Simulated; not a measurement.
# Calculated records

```json
{"subject": "Polarisability and absorbance of two-dimensional NiHO2", "lattice_ang": [[3.0247, 0.0343, 0.0], [1.7148, 2.4919, -0.0], [0.0, -0.0, 29.9022]], "atoms": [["Ni", 0.5983, 0.5983, 0.2988], ["O", 0.9967, 0.9967, 0.3413], ["O", 0.2534, 0.2534, 0.2694], ["H", 0.1388, 0.1388, 0.3617]], "method": "DFT, PBE, plane-wave PAW, default files, scalar-relativistic, independent-particle optical response without local fields (and 2 further levels or steps)", "program": "unnamed code", "settings_of_one_run": "response mesh 26×26×1, line width 0.1 eV, carrier damping 0.03 eV, cutoff 420 eV, Fermi-Dirac occupations, smearing width 0.1 eV, geometry relaxed, collinear spin, starting moments 1 0 0 0 μB", "cost": "3 runs, 5.4 min in all on 4 threads of Arm Neoverse V2, shared host (the runs of this entry)", "notes": "The run is spin-polarised, with a total moment of 0.84 μB a cell (absolute 0.88). Values taken over the cell’s volume include its vacuum. The program’s warnings: optics band completion and optics on partly filled bands. Bands touch or overlap by little at this level, so the carriers are few and their weight hangs on smearing, mesh and functional. The Fermi-Dirac width of 0.1 eV acts as an electron temperature of 1200 K in the carriers’ term. The carriers’ damping of 0.03 eV is typed, not computed; it shapes the response at the lowest energies. The magnetic state comes from one start and need not be the lowest.", "results": {"gap_on_the_path": "0 eV", "strongest_absorbance_peak": "4.62 eV", "peak_absorbance": "7.65 %"}}
```

[Logs are printed without paths, hosts, clocks, repeated set-up lines and the standing remarks that a program may print on its own settings, such as how far it seeks lower states.]

[Hosts, paths, dates, database ids (printed as entryN), source tags and the programs' standing remarks are cut or masked in the printed files.]
